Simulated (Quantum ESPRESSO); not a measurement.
# CrB2: which magnetic order is lowest

A self-consistent run ends on one state, which hangs on the start. Several orders of CrB2 are started in Quantum ESPRESSO and their energies compared.

Method: PBE; plane waves with GBRV 1.5 PBE potentials, no spin-orbit coupling, in Quantum ESPRESSO 7.5.

Report form: the programs' logs are mostly left out.

## (1) Starting point

Symmetry: P6/mmm, No. 191, hexagonal system. Conventional cell: a = 2.970 Å, b = 2.970 Å, c = 3.070 Å, α = 90.00°, β = 90.00°, γ = 120.00°. Nearest to Cr lie 12 B at 2.30 Å. B has 3 B at 1.71 Å and 6 Cr at 2.30 Å nearest. Farther neighbours are not listed.

The cell comes from the Crystallography Open Database.

## (2) Start 1: ferro +

The signs are those of the starting moments on the seeded atoms, the atoms that are given a moment.

ASE passes magmoms on as starting_magnetization. pw.x reads values of 1 or more as Bohr magnetons; where all are smaller, it reads them as fractions of the valence charge.

pw.py

```python
from ase import Atoms
from ase.calculators.espresso import Espresso, EspressoProfile

atoms = Atoms(['Cr', 'B', 'B'],
    cell=[[2.97, 0.0, 0.0],
         [-1.485, 2.57209545, 0.0],
         [0.0, 0.0, 3.07]],
    scaled_positions=[[0.0, 0.0, 0.0],
         [0.33333333, 0.66666667, 0.5],
         [0.66666667, 0.33333333, 0.5]],
    pbc=True,
    magmoms=[2.5, 0.0, 0.0])
input_data = {
    'control': {'calculation': 'scf', 'prefix': 'pwscf', 'outdir': './tmp', 'disk_io': 'nowf', 'tprnfor': True, 'tstress': True},
    'system': {'ecutwfc': 40.0, 'ecutrho': 280.0, 'nbnd': 18, 'occupations': 'smearing', 'smearing': 'fd', 'degauss': 0.00734986, 'nspin': 2},
    'electrons': {'conv_thr': 6e-09, 'electron_maxstep': 150, 'mixing_beta': 0.3},
}
atoms.calc = Espresso(
    profile=EspressoProfile(command='mpirun -n 2 pw.x -nk 2', pseudo_dir='pseudo'),
    pseudopotentials={'Cr': 'cr_pbe_v1.5.uspp.F.UPF', 'B': 'b_pbe_v1.4.uspp.F.UPF'},
    input_data=input_data,
    kpts=(10, 10, 10),
    koffset=(0, 0, 0))
energy = atoms.get_potential_energy(force_consistent=True)
print(f'free energy: {energy:.6f} eV')
print('site moments (muB):', atoms.get_magnetic_moments().round(3))
```

espresso.pwi

```
&CONTROL
   calculation      = 'scf'
   tstress          = .true.
   tprnfor          = .true.
   outdir           = './tmp'
   prefix           = 'pwscf'
   disk_io          = 'nowf'
   pseudo_dir       = 'pseudo'
/
&SYSTEM
   nbnd             = 18
   ecutwfc          = 40.0
   ecutrho          = 280.0
   occupations      = 'smearing'
   degauss          = 0.00734986
   smearing         = 'fd'
   nspin            = 2
   starting_magnetization(1) = 2.5
   starting_magnetization(2) = 0.0
   ntyp             = 2
   nat              = 3
   ibrav            = 0
/
&ELECTRONS
   electron_maxstep = 150
   conv_thr         = 6e-09
   mixing_beta      = 0.3
/
&IONS
/
&CELL
/
&FCP
/
&RISM
/
ATOMIC_SPECIES
Cr  51.9961 cr_pbe_v1.5.uspp.F.UPF
B  10.81 b_pbe_v1.4.uspp.F.UPF

K_POINTS automatic
10 10 10  0 0 0

CELL_PARAMETERS angstrom
2.97000000000000 0.00000000000000 0.00000000000000
-1.48500000000000 2.57209545000000 0.00000000000000
0.00000000000000 0.00000000000000 3.07000000000000

ATOMIC_POSITIONS angstrom
Cr  0.0000000000 0.0000000000 0.0000000000  
B  -0.0000000149 1.7147303086 1.5350000000  
B  1.4850000149 0.8573651414 1.5350000000
```

Command:

```
$ OMP_NUM_THREADS=1 python3 pw.py > pw.log
```

The job ended after 20 s (2 MPI ranks of Arm Neoverse V2, shared host; peak memory 0.25 GiB).

Spin moment in the atom's sphere by atom:

```
atom  spin moment in the atom's sphere (μB)
 Cr1                                   1.22
  B2                                  -0.01
  B3                                  -0.01
```

This step gave:

```
smearing term TS       : 0.06763 eV
pressure               : -4.040 GPa
magnetization          : 1.286 μB
absolute magnetization : 1.388 μB
final state            : ferromagnetic
```

## (3) Start 2: antiferro q=(0,1/2,0) +−

The cell is doubled to 6 atoms to hold this order. The wavevector q is in fractions of the reciprocal vectors of the crystal's primitive cell, as the cells of these inputs are built from it; moments change sign between cells as cos(2π q·R).

pw.py

```python
from ase import Atoms
from ase.calculators.espresso import Espresso, EspressoProfile

atoms = Atoms(['Cr', 'Cr', 'B', 'B', 'B', 'B'],
    cell=[[2.97, 0.0, 0.0],
         [-2.97, 5.1441909, 0.0],
         [0.0, 0.0, 3.07]],
    scaled_positions=[[0.0, 0.0, 0.0],
         [0.0, 0.5, 0.0],
         [0.33333333, 0.33333333, 0.5],
         [0.33333333, 0.83333333, 0.5],
         [0.66666667, 0.16666667, 0.5],
         [0.66666667, 0.66666667, 0.5]],
    pbc=True,
    magmoms=[2.5, -2.5, 0.0, 0.0, 0.0, 0.0])
input_data = {
    'control': {'calculation': 'scf', 'prefix': 'pwscf', 'outdir': './tmp', 'disk_io': 'nowf', 'tprnfor': True, 'tstress': True},
    'system': {'ecutwfc': 40.0, 'ecutrho': 280.0, 'nbnd': 29, 'occupations': 'smearing', 'smearing': 'fd', 'degauss': 0.00734986, 'nspin': 2},
    'electrons': {'conv_thr': 1.2e-08, 'electron_maxstep': 150, 'mixing_beta': 0.3},
}
atoms.calc = Espresso(
    profile=EspressoProfile(command='mpirun -n 2 pw.x -nk 2', pseudo_dir='pseudo'),
    pseudopotentials={'Cr': 'cr_pbe_v1.5.uspp.F.UPF', 'B': 'b_pbe_v1.4.uspp.F.UPF'},
    input_data=input_data,
    kpts=(10, 5, 10),
    koffset=(0, 0, 0))
energy = atoms.get_potential_energy(force_consistent=True)
print(f'free energy: {energy:.6f} eV')
print('site moments (muB):', atoms.get_magnetic_moments().round(3))
```

Command:

```
$ OMP_NUM_THREADS=1 python3 pw.py > pw.log
```

The job ended after 1.7 min (2 MPI ranks; peak memory 0.43 GiB).

Spin moment in the atom's sphere by atom:

```
atom  spin moment in the atom's sphere (μB)
 Cr1                                   1.28
 Cr2                                  -1.28
  B3                                   0.01
  B4                                  -0.01
  B5                                  -0.01
  B6                                   0.01
```

This step gave:

* smearing term TS: 0.1033 eV
* pressure: -3.898 GPa
* magnetization: 0 μB
* absolute magnetization: 2.978 μB
* final state: antiferromagnetic

## (4) Start 3: antiferro q=(0,0,1/2) +−

The cell is doubled to 6 atoms to hold this order.

pw.py, as its differences from that of step 3:

```diff
@@ -5,10 +5,10 @@
     cell=[[2.97, 0.0, 0.0],
-         [-2.97, 5.1441909, 0.0],
-         [0.0, 0.0, 3.07]],
+         [-1.485, 2.57209545, 0.0],
+         [0.0, 0.0, 6.14]],
     scaled_positions=[[0.0, 0.0, 0.0],
-         [0.0, 0.5, 0.0],
-         [0.33333333, 0.33333333, 0.5],
-         [0.33333333, 0.83333333, 0.5],
-         [0.66666667, 0.16666667, 0.5],
-         [0.66666667, 0.66666667, 0.5]],
+         [0.0, 0.0, 0.5],
+         [0.33333333, 0.66666667, 0.25],
+         [0.33333333, 0.66666667, 0.75],
+         [0.66666667, 0.33333333, 0.25],
+         [0.66666667, 0.33333333, 0.75]],
     pbc=True,
@@ -24,3 +24,3 @@
     input_data=input_data,
-    kpts=(10, 5, 10),
+    kpts=(10, 10, 5),
     koffset=(0, 0, 0))
```

Command:

```
$ OMP_NUM_THREADS=1 python3 pw.py > pw.log
```

It took 45 s on 2 MPI ranks; peak memory 0.31 GiB; 89 s of CPU time.

Spin moment in the atom's sphere by atom:

| atom | spin moment in the atom's sphere (μB) |
| --- | --- |
| Cr1 | 1.37 |
| Cr2 | -1.37 |
| B3 | 0.00 |
| B4 | 0.00 |
| B5 | 0.00 |
| B6 | 0.00 |

This step gave:

* smearing term TS: 0.1657 eV
* pressure: -2.818 GPa
* magnetization: 0 μB
* absolute magnetization: 3.234 μB
* final state: antiferromagnetic

## (5) Start 4: antiferro q=(0,1/2,1/2) +−

The cell is doubled to 6 atoms to hold this order.

pw.py, as its differences from that of step 4:

```diff
@@ -5,10 +5,10 @@
     cell=[[2.97, 0.0, 0.0],
-         [-1.485, 2.57209545, 0.0],
-         [0.0, 0.0, 6.14]],
+         [-2.97, 5.1441909, 0.0],
+         [-1.485, 2.57209545, 3.07]],
     scaled_positions=[[0.0, 0.0, 0.0],
-         [0.0, 0.0, 0.5],
-         [0.33333333, 0.66666667, 0.25],
-         [0.33333333, 0.66666667, 0.75],
-         [0.66666667, 0.33333333, 0.25],
-         [0.66666667, 0.33333333, 0.75]],
+         [0.0, 0.5, 0.0],
+         [0.33333333, 0.08333333, 0.5],
+         [0.33333333, 0.58333333, 0.5],
+         [0.66666667, 0.91666667, 0.5],
+         [0.66666667, 0.41666667, 0.5]],
     pbc=True,
@@ -24,3 +24,3 @@
     input_data=input_data,
-    kpts=(10, 10, 5),
+    kpts=(10, 5, 10),
     koffset=(0, 0, 0))
```

Command:

```
$ OMP_NUM_THREADS=1 python3 pw.py > pw.log
```

Wall time 2.2 min (2 MPI ranks); peak memory 0.36 GiB.

This step gave:

```yaml
smearing_term_ts: 0.1217 eV
pressure: -3.174 GPa
magnetization: 0 μB
absolute_magnetization: 3.093 μB
final_state: antiferromagnetic
largest_moment: 1.327 μB
```

## (6) Start 5: no spin polarisation

pw.py

```python
from ase import Atoms
from ase.calculators.espresso import Espresso, EspressoProfile

atoms = Atoms(['Cr', 'B', 'B'],
    cell=[[2.97, 0.0, 0.0],
         [-1.485, 2.57209545, 0.0],
         [0.0, 0.0, 3.07]],
    scaled_positions=[[0.0, 0.0, 0.0],
         [0.33333333, 0.66666667, 0.5],
         [0.66666667, 0.33333333, 0.5]],
    pbc=True)
input_data = {
    'control': {'calculation': 'scf', 'prefix': 'pwscf', 'outdir': './tmp', 'disk_io': 'nowf', 'tprnfor': True, 'tstress': True},
    'system': {'ecutwfc': 40.0, 'ecutrho': 280.0, 'nbnd': 17, 'occupations': 'smearing', 'smearing': 'fd', 'degauss': 0.00734986},
    'electrons': {'conv_thr': 6e-09, 'electron_maxstep': 150, 'mixing_beta': 0.3},
}
atoms.calc = Espresso(
    profile=EspressoProfile(command='mpirun -n 2 pw.x -nk 2', pseudo_dir='pseudo'),
    pseudopotentials={'Cr': 'cr_pbe_v1.5.uspp.F.UPF', 'B': 'b_pbe_v1.4.uspp.F.UPF'},
    input_data=input_data,
    kpts=(10, 10, 10),
    koffset=(0, 0, 0))
energy = atoms.get_potential_energy(force_consistent=True)
print(f'free energy: {energy:.6f} eV')
```

Command:

```
$ OMP_NUM_THREADS=1 python3 pw.py > pw.log
```

Wall time 11 s (2 MPI ranks); peak memory 0.23 GiB.

Numbers from this step:

| Item | Value |
| --- | --- |
| smearing term TS | 0.08932 eV |
| pressure | -8.595 GPa |
| final state | non-magnetic (no spin polarisation) |

## (7) An input with a fault

One input was spoiled on purpose, to see how the program answers.

pw.in

```
&CONTROL
  calculation = 'scf'
  prefix = 'pwscf'
  outdir = './tmp'
  pseudo_dir = './pseudo'
  disk_io = 'nowf'
  tprnfor = .true.
  tstress = .true.
/
&SYSTEM
  ibrav = 0
  nat = 3
  ntyp = 2
  ecutwfc = 40
  ecutrho = 280
  nbnd = 18
  occupations = 'smearing'
  smearing = 'fd'
  nspin = 2
  starting_magnetization(1) = 0.1786
  starting_magnetization(2) = 0
/
&ELECTRONS
  conv_thr = 6d-09
  electron_maxstep = 60
  mixing_beta = 0.3
/
ATOMIC_SPECIES
Cr     51.9961 cr_pbe_v1.5.uspp.F.UPF
B      10.8100 b_pbe_v1.4.uspp.F.UPF
CELL_PARAMETERS angstrom
   2.9700000000    0.0000000000    0.0000000000
  -1.4850000000    2.5720954492    0.0000000000
   0.0000000000    0.0000000000    3.0700000000
ATOMIC_POSITIONS crystal
Cr      0.0000000000    0.0000000000    0.0000000000
B       0.3333333333    0.6666666667    0.5000000000
B       0.6666666667    0.3333333333    0.5000000000
K_POINTS automatic
10 10 10 0 0 0
```

Command:

```
$ OMP_NUM_THREADS=1 mpirun -n 2 pw.x -nk 2 -in pw.in > pw.out
```

Run time: 0.56 s. Hardware: 2 MPI ranks; peak memory 0.05 GiB.

The input was rejected at the start.

The program's message: “set_occupations (1): smearing requires a value for gaussian broadening (degauss)”

The fault put into the input: smearing without a width.

## (8) Ranking

An order is kept where moments of 0.15 μB or more survive with the typed signs; meshes match where a doubled cell samples the same k points as the first cell.

Orders:

```csv
start,final state,typed order kept,energy over the lowest (meV a seeded atom),largest site moment (μB),net moment (μB a cell of the first run),mesh matched,CPU time (s)
ferro +,ferromagnetic,yes,35.84,1.224,1.286,yes,38.98
"antiferro q=(0,1/2,0) +-",antiferromagnetic,yes,0,1.282,0,yes,206.1
"antiferro q=(0,0,1/2) +-",antiferromagnetic,yes,50.69,1.369,0,yes,89.19
"antiferro q=(0,1/2,1/2) +-",antiferromagnetic,yes,44.51,1.327,0,yes,262.1
no spin polarisation,non-magnetic,-,106.4,0,0,yes,19.27
```

## (9) Results

| Property | Result |
| --- | --- |
| lowest state found | antiferromagnetic (from antiferro q=(0,1/2,0) +-) |
| largest site moment | 1.28 μB |
| next state with moments | ferromagnetic, 35.8 meV a seeded atom higher |
| state without moments | 106 meV a seeded atom higher |

**Reading.** The smearing terms TS of the orders run from 52 to 83 meV a seeded atom, so the differences would change at a smaller width: an order with a larger TS is lowered more by the smearing. Only these 5 starts were compared; other wavevectors, canted and longer-period orders were not. Energies are free energies at an electronic temperature of 1160 K, which lowers moments and differences where the moments are itinerant.

[Logs and program files are shortened in this print: banners, set-up blocks, solver, clock and traceback lines can be left out without a mark of their own.]

[Logs are printed without paths, hosts, clocks, repeated set-up lines and the standing remarks that a program may print on its own settings, such as how far it seeks lower states.]

[Hosts, paths, dates, database ids (printed as entryN), source tags and the programs' standing remarks are cut or masked in the printed files.]

[Where a cell is said to come from a database of computed structures, the database is the Materials Project.]
